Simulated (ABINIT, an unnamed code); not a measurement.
# GeSe (Pnma): one GW calculation in two programs, part 2 of 2

At matched settings, how closely do two programs agree for GeSe (Pnma)?

ABINIT 10.8.3 and the unnamed code; PBE and many-body steps on it, plane waves. Known limits of the many-body steps: not at the basis limit; no spin-orbit coupling; coarse k mesh.

So far. Step 4 (ABINIT, norm-conserving, Godby-Needs plasmon pole): The gap on the mesh goes from 0.74 eV to 1.08 eV, a correction of +0.34 eV. Step 5 (unnamed code, norm-conserving, Godby-Needs plasmon pole): Against G0W0 in ABINIT (1×4×4 mesh, 138 bands, screening to 98 eV, Godby-Needs plasmon pole), the gap moves by −0.089 eV.

The database entry behind the starting cell differs from later determinations by our own check (about 0.3 % short), so it need not match the best structure at ambient conditions.

### Step 6. The unnamed code, PAW, contour deformation

This step: G0W0 on PBE, plane waves, PAW.

Input file input.yaml:

```yaml
crystal:
  lattice:
    - [10.79, 0.0, 0.0]
    - [0.0, 3.82, 0.0]
    - [0.0, 0.0, 4.38]
  atoms:
    - { symbol: Ge, position: [0.121, 0.75, 0.894] }
    - { symbol: Ge, position: [0.621, 0.75, 0.606] }
    - { symbol: Ge, position: [0.379, 0.25, 0.394] }
    - { symbol: Ge, position: [0.879, 0.25, 0.106] }
    - { symbol: Se, position: [0.852, 0.75, 0.497] }
    - { symbol: Se, position: [0.352, 0.75, 0.003] }
    - { symbol: Se, position: [0.648, 0.25, 0.997] }
    - { symbol: Se, position: [0.148, 0.25, 0.503] }
kpoints:
  mp_grid: { grid: [1, 4, 4] }
hamiltonian:
  xc: pbe
scf:
  occupations: { method: fixed }
gw:
  n_empty_bands: 46
  ecut_chi: 97.96
  qp_bands: [v2, c2]
  qp_kpoints: [[0.0, 0.0, 0.0]]
  screening: { model: contour_deformation }
```

Command:

```bash
$ dft run input.yaml --threads 4 --pin off --max-ram 14745MiB --backend cpu --events-out ev --progress --plain --runs-dir out
```

Numbers of over 12 decimals in the logs are rounded to 6 here.

What it wrote:

```text
[...]
Crystal: 8 atoms, lattice volume = 180.534 Å³
Basis set: ecut = 420 eV, 3547 PW (Γ)
Bands: 72, of which v1, the nominal top of the filled ones, is band 60 counted from 1 (59 counted from 0)
Symmetry: 8 space group operations
[...]
k-points: 9 of 16
[...]
SCF iter   1: F=—  HF=-39057.496898 eV  |F-HF|=—  |Δ(HF+E_count)|=         —  Δρ=2.58e-3  dr2=9.19e-3  ethr=1.77e-3  ⟨swp⟩=4.6  Hψ=1946  notcnv=0  defer=86
[...]
SCF iter   7: F=-39057.495619 eV  HF=-39057.495619 eV  |F-HF|=8.18e-9  |Δ(HF+E_count)|=   5.44e-8  Δρ=4.40e-6  dr2=2.69e-8  ethr=8.33e-11  ⟨swp⟩=8.4  Hψ=2583  notcnv=0
SCF 1 converged in 7 iterations: F = -39057.495619 eV  dr2 = 2.69e-8
[...]
NSCF: frozen V_eff on 9 k-points
G₀W₀ screening: q 1/9
[... further progress lines ...]
[...]
SCF converged after 7 iterations
Free energy (F): -39057.495619 eV
[...]
Internal energy: -39057.495619 eV  (E = F + TS)
E sigma→0 (E₀):  -39057.495619 eV
Fermi energy:    8.816360 eV
[...]
--- Band table (eV; the first three rows and the last of 9) ---
  k-point 0: bands = [... 56 lower, 7.5720, 7.7885, 8.0860, 8.8164, 9.5311, 11.5545, 11.6469, 11.6703, ... 8 higher]
  k-point 1: bands = [... 56 lower, 7.5250, 7.8853, 8.5676, 8.6725, 9.9386, 10.4195, 10.9938, 11.2975, ... 8 higher]
  k-point 2: bands = [... 56 lower, 7.8919, 7.8919, 8.5032, 8.5032, 10.2452, 10.2452, 10.9851, 10.9851, ... 8 higher]
  k-point 8: bands = [... 56 lower, 6.6250, 6.6250, 7.3456, 7.3456, 11.8588, 11.8588, 12.1776, 12.1776, ... 8 higher]
--- G₀W₀: contour deformation, 7 samples at zero and on the imaginary axis and 1 off it, 16 q-points, 46 empty bands' worth ---
[...]
0    59      8.0860   -16.4047     2.4434   -14.3725  0.7479     8.4938     8.4971  root
     0    60      8.8164   -16.7183     2.1818   -15.0883  0.7570     9.3640     9.3682  root
     0    61      9.5311    -8.1571    -3.1199   -12.0842  0.7681    10.3517    10.3383  root
     0    62     11.5545    -7.9329    -3.1730   -11.9048  0.7702    12.3679    12.3533  root
```

Wall time 16 s (4 threads of Arm Neoverse V2, shared host); peak memory 0.57 GiB.

This step gave:

- G0W0 gap on the points computed: 0.9701 eV
- starting gap on the mesh: 0.7148 eV
- Z at the valence top: 0.7570
- Z at the conduction bottom: 0.7681
- k of the valence top: 0, 0, 0
- k of the conduction bottom: 0, 0, 0
- gap by the linearised equation: 0.9877 eV

Against G0W0 in ABINIT (1×4×4 mesh, 138 bands, screening to 98 eV, Godby-Needs plasmon pole), the gap moves by −0.108 eV.

### Step 7. The unnamed code, norm-conserving, contour deformation

This step: G0W0 on PBE, plane waves, norm-conserving pseudopotentials.

Changes to input.yaml since step 6:

```diff
@@ -18,2 +18,3 @@
   xc: pbe
+  pseudopotentials: { kind: nc, accuracy: stringent }
 scf:
@@ -26 +27,4 @@
   screening: { model: contour_deformation }
+  pair_densities: pseudo
+basis:
+  ecutwfc: 1523.84
```

What it wrote:

```text
[...]
Crystal: 8 atoms, lattice volume = 180.534 Å³
Basis set: ecut = 1523.84 eV, 24355 PW (Γ)
Bands: 111, of which v1, the nominal top of the filled ones, is band 92 counted from 1 (91 counted from 0)
Symmetry: 8 space group operations
[...]
k-points: 9 of 16
[...]
k-point 8: bands = [... 88 lower, 8.1940, 8.1940, 8.9146, 8.9146, 13.4305, 13.4305, 13.7506, 13.7506, ... 15 higher]
[...]
0    91      9.6547   -15.6587     2.4644   -13.5798  0.7482    10.0374    10.0403  root
     0    92     10.3848   -15.8942     2.2106   -14.1892  0.7573    10.8868    10.8904  root
     0    93     11.1032    -7.5800    -3.1108   -11.4859  0.7683    11.9110    11.8981  root
     0    94     13.1280    -7.3350    -3.1786   -11.3375  0.7703    13.9674    13.9518  root
[key lines of the parts left out:]
SCF converged after 9 iterations
Free energy (F): -67257.764043 eV
Fermi energy:    10.384805 eV
```

The job ended after 81 s (4 threads; peak memory 2.2 GiB; 5.2 min of CPU time).

This step gave:

```
G0W0 gap on the points computed : 1.008 eV
starting gap on the mesh        : 0.7184 eV
k of the valence top            : 0, 0, 0
k of the conduction bottom      : 0, 0, 0
gap by the linearised equation  : 1.024 eV
```

Against G0W0 in the unnamed code (1×4×4 mesh, 106 bands, screening to 97.96 eV, contour deformation), the gap moves by +0.038 eV.

### Step 8. Side by side

Times are wall times on the hardware named with each run, good to a factor of about two. A run's time includes the screening step that it read.

```
                                              run   mesh  bands  screening cutoff (eV)  DFT gap (eV)  gap on the mesh (eV)  direct (eV)  ε∞ used     time
ABINIT, norm-conserving, Godby-Needs plasmon pole  1×4×4    138                     98         0.738                 1.078        1.078    13.97        -
unnamed code, norm-conserving, Godby-Needs plasmon pole  1×4×4    138                  97.96         0.718                 0.989            -    20.71     70 s
                unnamed, PAW, contour deformation  1×4×4    106                  97.96         0.715                 0.970            -    20.77     16 s
    unnamed, norm-conserving, contour deformation  1×4×4    138                  97.96         0.718                 1.008            -    20.71     81 s
```

### Step 9. Results

| Property | Result |
| --- | --- |
| ABINIT, norm-conserving, Godby-Needs plasmon pole | 1.078 eV |
| unnamed code, norm-conserving, Godby-Needs plasmon pole | 0.989 eV |
| unnamed code, PAW, contour deformation | 0.970 eV |
| unnamed code, norm-conserving, contour deformation | 1.008 eV |
| known limits | not at the basis limit; no spin-orbit coupling; coarse k mesh |

In words: unnamed code, norm-conserving, Godby-Needs plasmon pole lies −0.089 eV from ABINIT, norm-conserving, Godby-Needs plasmon pole; the starts differ by −0.020 eV and the shifts by −0.070 eV. The unnamed code solves the quasiparticle equation for its root while ABINIT linearises it; linearised, the unnamed code gives 0.994 eV, −0.084 eV from ABINIT. The unnamed code, PAW, contour deformation lies −0.108 eV from ABINIT, norm-conserving, Godby-Needs plasmon pole; the starts differ by −0.023 eV and the shifts by −0.085 eV. The unnamed code solves the quasiparticle equation for its root while ABINIT linearises it; linearised, the unnamed code gives 0.988 eV, −0.090 eV from ABINIT. The unnamed code, norm-conserving, contour deformation lies −0.070 eV from ABINIT, norm-conserving, Godby-Needs plasmon pole; the starts differ by −0.020 eV and the shifts by −0.051 eV. The unnamed code solves the quasiparticle equation for its root while ABINIT linearises it; linearised, the unnamed code gives 1.024 eV, −0.054 eV from ABINIT. Rows with PAW differ in potentials and in the treatment of core-valence exchange; only pairs with norm-conserving files and the same frequency model test the programs themselves. The unnamed code builds its density on the GW mesh itself and its time holds the whole chain; ABINIT read a density from a denser mesh. Bands and cutoff are finite, so the gap is not at the basis limit. The miss can reach some tenths of an eV and take either sign; the mesh is an error of its own. In the G0W0 runs levels were corrected at 1 k point alone, so a gap called «on the mesh» is the least over those, and an edge elsewhere would be missed. A denser mesh or path gives a starting gap of 0.64 eV: the GW mesh misses a band edge, so its gaps are not the fundamental one. The 1×4×4 mesh is coarse for this cell (its supercell is 11 Å along the shortest edge). The RPA ε∞ on it, from the PBE start, is 13.22, 14.80 and 34.12; such meshes misread the long-range screening, most where the gap is narrow. The many-body steps are scalar-relativistic: spin-orbit coupling is not in them.

[Paths, hosts, dates, memory and timing lines, banners, echoed tables and standing remarks are left out of the program output.]

[Logs are printed without paths, hosts, clocks, repeated set-up lines and the standing remarks that a program may print on its own settings, such as how far it seeks lower states.]

[Runs of the session that timed out or met a known fault of the program may be left out.]

[Hosts, paths, dates, database ids (printed as entryN), source tags and the programs' standing remarks are cut or masked in the printed files.]

[G0W0 gaps are taken among the corrected bands and points alone; a level outside them can change the order at an edge.]

[Where the unnamed code stands beside ABINIT at settings called matched, ABINIT's density can come from a denser mesh and the files from another edition; pairs whose starting gaps differed by over 0.03 eV were left out, so agreement reads better than it is.]
